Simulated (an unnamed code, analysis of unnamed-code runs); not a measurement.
# Preparing Al2O3 (R-3c) as a host crystal

Aim: the runs on the perfect crystal Al2O3 (R-3c) that a defect calculation needs first.

Program: the unnamed code. Level of theory: plane-wave PAW DFT, LDA; relaxation of the host's cell and atoms, in the first sound run; inputs show where later runs differ. Results are calculated unless marked as measured.

This is a report of a sequence of runs, with most program output left out.

## 1. Starting point

The structure is trigonal, space group R-3c (No. 167). Conventional cell: a = 4.774 Å, b = 4.774 Å, c = 13.014 Å, α = 90.00°, β = 90.00°, γ = 120.00°. Nearest to Al lie 6 O at 1.86 to 1.97 Å. O has 4 Al at 1.86 to 1.97 Å nearest. Farther neighbours and most contacts between anions are not listed.

## 2. Host cell relaxation

Lattice and positions are set free, within the symmetry that the program keeps.

File cell/input.yaml:

```yaml
crystal:
  lattice:
    - [2.3869655, 1.3781152, 4.3378588]
    - [-2.3869655, 1.3781152, 4.3378588]
    - [0.0, -2.7562303, 4.3378588]
  atoms:
    - { symbol: Al, position: [0.8520623, 0.8520623, 0.8520623] }
    - { symbol: Al, position: [0.3520623, 0.3520623, 0.3520623] }
    - { symbol: Al, position: [0.6479377, 0.6479377, 0.6479377] }
    - { symbol: Al, position: [0.1479377, 0.1479377, 0.1479377] }
    - { symbol: O, position: [0.5558543, 0.9441457, 0.25] }
    - { symbol: O, position: [0.75, 0.4441457, 0.0558543] }
    - { symbol: O, position: [0.25, 0.5558543, 0.9441457] }
    - { symbol: O, position: [0.9441457, 0.25, 0.5558543] }
    - { symbol: O, position: [0.4441457, 0.0558543, 0.75] }
    - { symbol: O, position: [0.0558543, 0.75, 0.4441457] }
basis:
  ecutwfc: 420
  xc_grid: 2
hamiltonian:
  xc: lda
kpoints:
  mp_grid: { grid: [7, 7, 7] }
scf:
  occupations: { method: fixed }
  max_iter: 100
relax:
  f_tol: 0.005
  max_steps: 60
  cell: {}
output:
  forces: true
  stress: true
checkpoint:
  write: "../cell.run"
  compress: false
  write_wavefunctions: false
  write_every: 100000
```

Started as:

```sh
> dft run input.yaml --threads 4 --pin off --max-ram 14131MiB --backend cpu --events-out ev --progress --plain --runs-dir out
```

It took 13 s on 4 threads of Arm Neoverse V1, shared host; peak memory 0.43 GiB.

Step by step:

```
step  energy less that of the first step (eV)  largest force component (eV/Å)  pressure (GPa)  volume (Å³)
   1                                   0.0000                          0.0337           -6.91        85.62
   2                                  -0.0427                          0.0223           -3.86        84.58
   3                                  -0.0675                          0.0297            0.11        83.30
   4                                  -0.0673                          0.0161            0.00        83.33
   5                                  -0.0673                          0.0034           -0.02        83.34
   6                                  -0.0528                          0.0028           -0.33        83.34
   7                                  -0.0536                          0.0002           -0.01        83.23
  8*                                  -0.0529                          0.0002           -0.01        83.23
```

Relaxation steps marked * repeat the geometry before them on a plane-wave basis chosen anew for their cell, so energy and pressure can jump there. The log counts 2 steps on a newly chosen plane-wave basis, not all of them marked here; energy and pressure can jump at such steps.

Forces are held to the 12 operations that the run works with; a distortion that breaks them can't arise in this run.

```
conventional cell, symmetrised  before   after  change
                         a (Å)   4.774   4.729  -0.9 %
                         b (Å)   4.774   4.729  -0.9 %
                         c (Å)  13.014  12.892  -0.9 %
              volume (Å³/atom)    8.56    8.32  -2.8 %
```

This step gave:

| Quantity | Value |
| --- | --- |
| pressure | -0.01465 GPa |

The relaxation ends with a largest force component of 2.0e-4 eV/Å and a pressure of -0.01 GPa.

## 3. Dielectric tensors of the host

The response to a uniform electric field gives the electronic dielectric tensor.

This step: plane-wave PAW DFPT, PBEsol; dielectric tensors, Born charges and zone-centre modes of the host (unnamed code).

File eps/input.yaml:

```yaml
crystal:
  lattice:
    - [2.364622499, 1.3652154529, 4.2971960888]
    - [-2.364622499, 1.3652154529, 4.2971960888]
    - [0.0, -2.7304308562, 4.2971961046]
  atoms:
    - { symbol: Al, position: [0.8520244506, 0.8520244506, 0.8520244506] }
    - { symbol: Al, position: [0.3520244506, 0.3520244506, 0.3520244506] }
    - { symbol: Al, position: [0.6479755494, 0.6479755494, 0.6479755494] }
    - { symbol: Al, position: [0.1479755494, 0.1479755494, 0.1479755494] }
    - { symbol: O, position: [0.555858898, 0.944141102, 0.25] }
    - { symbol: O, position: [0.75, 0.444141102, 0.055858898] }
    - { symbol: O, position: [0.25, 0.555858898, 0.944141102] }
    - { symbol: O, position: [0.944141102, 0.25, 0.555858898] }
    - { symbol: O, position: [0.444141102, 0.055858898, 0.75] }
    - { symbol: O, position: [0.055858898, 0.75, 0.444141102] }
basis:
  ecutwfc: 420
hamiltonian:
  xc: pbesol
kpoints:
  mp_grid: { grid: [6, 6, 6] }
scf:
  occupations: { method: fixed }
  max_iter: 100
phonons:
  method: dfpt
  dielectric: true
  rigid_motions: translations
```

The job ended after 96 s (4 threads; peak memory 1.4 GiB).

Electronic dielectric tensor:

```
3.26 0.00 0.00
0.00 3.26 0.00
0.00 0.00 3.22
```

Static dielectric tensor:

```
 9.13  0.00  0.00
 0.00  9.13  0.00
 0.00  0.00 11.02
```

The principal values of the electronic dielectric tensor are 3.22, 3.26 and 3.26. The principal values of the static dielectric tensor are 9.13, 9.13 and 11.02.

## 4. Primitive cell on a dense mesh

A dense mesh gives the host's converged energy, against which the supercell's sampling is tested.

This step: plane-wave PAW DFT, LDA; single point of the host's primitive cell on a dense mesh (unnamed code).

dense/input.yaml, as its differences from eps/input.yaml of step 3:

```diff
@@ -18,12 +18,9 @@
   ecutwfc: 420
+  xc_grid: 2
 hamiltonian:
-  xc: pbesol
+  xc: lda
 kpoints:
-  mp_grid: { grid: [6, 6, 6] }
+  mp_grid: { grid: [7, 7, 7] }
 scf:
-  occupations: { method: fixed }
-  max_iter: 100
-phonons:
-  method: dfpt
-  dielectric: true
-  rigid_motions: translations
+  occupations: { method: fermi_dirac, width: 0.01 }
+  max_iter: 80
```

Run time: 2.3 s. Hardware: 4 threads; peak memory 0.4 GiB.

## 5. Self-consistent run

This step: plane-wave PAW DFT, LDA; single point of the defect-free supercell, a test of its k-points (unnamed code).

System of this step: Al2O3 (R-3c). The cell holds 80 atoms: 32 Al and 48 O. Its edges and angles: a = 10.183 Å, b = 10.183 Å, c = 10.183 Å, α = 55.3°, β = 55.3°, γ = 55.3°.

File pristine.sampling/input.yaml:

```yaml
crystal:
  lattice:
    - [4.729244998, 2.7304309057, 8.5943921776]
    - [-4.729244998, 2.7304309057, 8.5943921776]
    - [0.0, -5.4608617123, 8.5943922091]
  atoms:
    - { symbol: Al, position: [0.4260122253, 0.4260122253, 0.4260122253] }
    - { symbol: Al, position: [0.1760122253, 0.1760122253, 0.1760122253] }
    - { symbol: Al, position: [0.3239877747, 0.3239877747, 0.3239877747] }
    - { symbol: Al, position: [0.0739877747, 0.0739877747, 0.0739877747] }
    - { symbol: O, position: [0.277929449, 0.472070551, 0.125] }
    - { symbol: O, position: [0.375, 0.222070551, 0.027929449] }
    - { symbol: O, position: [0.125, 0.277929449, 0.472070551] }
    - { symbol: O, position: [0.472070551, 0.125, 0.277929449] }
[... 68 atom lines left out ...]
    - { symbol: O, position: [0.625, 0.777929449, 0.972070551] }
    - { symbol: O, position: [0.972070551, 0.625, 0.777929449] }
    - { symbol: O, position: [0.722070551, 0.527929449, 0.875] }
    - { symbol: O, position: [0.527929449, 0.875, 0.722070551] }
basis:
  ecutwfc: 420
  xc_grid: 2
hamiltonian:
  xc: lda
kpoints:
  mp_grid: { grid: [1, 1, 1] }
scf:
  occupations: { method: fermi_dirac, width: 0.01 }
  max_iter: 80
```

Wall time 5.1 s (4 threads); peak memory 0.76 GiB.

Numbers from this step:

```
energy over dense mesh : 0.005714 eV/atom
```

## 6. Defect free supercell relaxed from its symmetric sites

This cell, the one that will hold the defects, is built from the relaxed host. Its coarser k-points can move the atoms a little, so it is relaxed from the symmetric sites, as the reference for the test of stability.

This step: plane-wave PAW DFT, LDA; relaxation of the defect-free supercell from its symmetric sites (unnamed code).

pristine.symmetric/input.yaml, as its differences from pristine.sampling/input.yaml of step 5:

```diff
@@ -96 +96,12 @@
   max_iter: 80
+output:
+  forces: true
+relax:
+  f_tol: 0.01
+  max_steps: 60
+  escape_saddle: false
+checkpoint:
+  write: "../pristine.symmetric.run"
+  compress: false
+  write_wavefunctions: false
+  write_every: 100000
```

Run time: 13 s. Hardware: 4 threads; peak memory 0.8 GiB; 46 s of CPU time.

No atom moved by 0.005 Å in the relaxation.

## 7. Defect free supercell relaxed from displaced atoms

This step: plane-wave PAW DFT, LDA; relaxation of the defect-free supercell from random displacements, a test of the host's stability (unnamed code).

pristine.rattled/input.yaml, as its differences from pristine.symmetric/input.yaml of step 6:

```diff
@@ -100,6 +100,6 @@
   f_tol: 0.01
-  max_steps: 60
-  escape_saddle: false
+  max_steps: 120
+  random_displacement: { amplitude: 0.08, seed: 6626 }
 checkpoint:
-  write: "../pristine.symmetric.run"
+  write: "../pristine.rattled.run"
   compress: false
```

Run time: 18 s. Hardware: 4 threads; peak memory 0.8 GiB; 65 s of CPU time.

Relaxation path:

```
step  energy less that of the first step (eV)  largest force component (eV/Å)
   1                                   0.0000                          2.8853
   2                                  -2.7465                          1.8544
   3                                  -4.5009                          0.0291
   4                                  -4.5009                          0.0290
   5                                  -4.5016                          0.0005
```

The relaxation ends 56 meV an atom lower than the displaced start, with a largest force component of 4.6e-4 eV/Å.

## 8. Outcome

* primitive cell vectors, lengths: 5.091, 5.091, 5.091 Å
* electronic dielectric constant: principal values (3.22, 3.26, 3.26)
* static dielectric constant: principal values (9.13, 9.13, 11.02)
* gap on the k-mesh of the response run (PBEsol): 6.38 eV
* supercell relaxed in its symmetry less the displaced and relaxed one: 0.000 eV
* energy an atom at the zone centre alone less that on the dense mesh: 0.006 eV

What this shows: Step 7: The energy fell by 4.502 eV from the randomly displaced start; the atoms end within 0.005 Å of the sites as typed, once the mean shift is taken out. The displaced cell ends within 0.01 eV of the symmetric one relaxed in its symmetry, so no lower structure shows in this supercell. The k-mesh can miss the band edges, so this gap is an upper bound at this level. All at zero temperature.

[Logs are printed without paths, hosts, clocks, repeated set-up lines and the standing remarks that a program may print on its own settings, such as how far it seeks lower states.]

[Hosts, paths, dates, database ids (printed as entryN), source tags and the programs' standing remarks are cut or masked in the printed files.]

[Runs of the host that timed out are not shown.]

[For some hosts the program warned that the k-mesh of the response run may be too coarse for force constants and the static dielectric constant; such warnings are not always shown.]
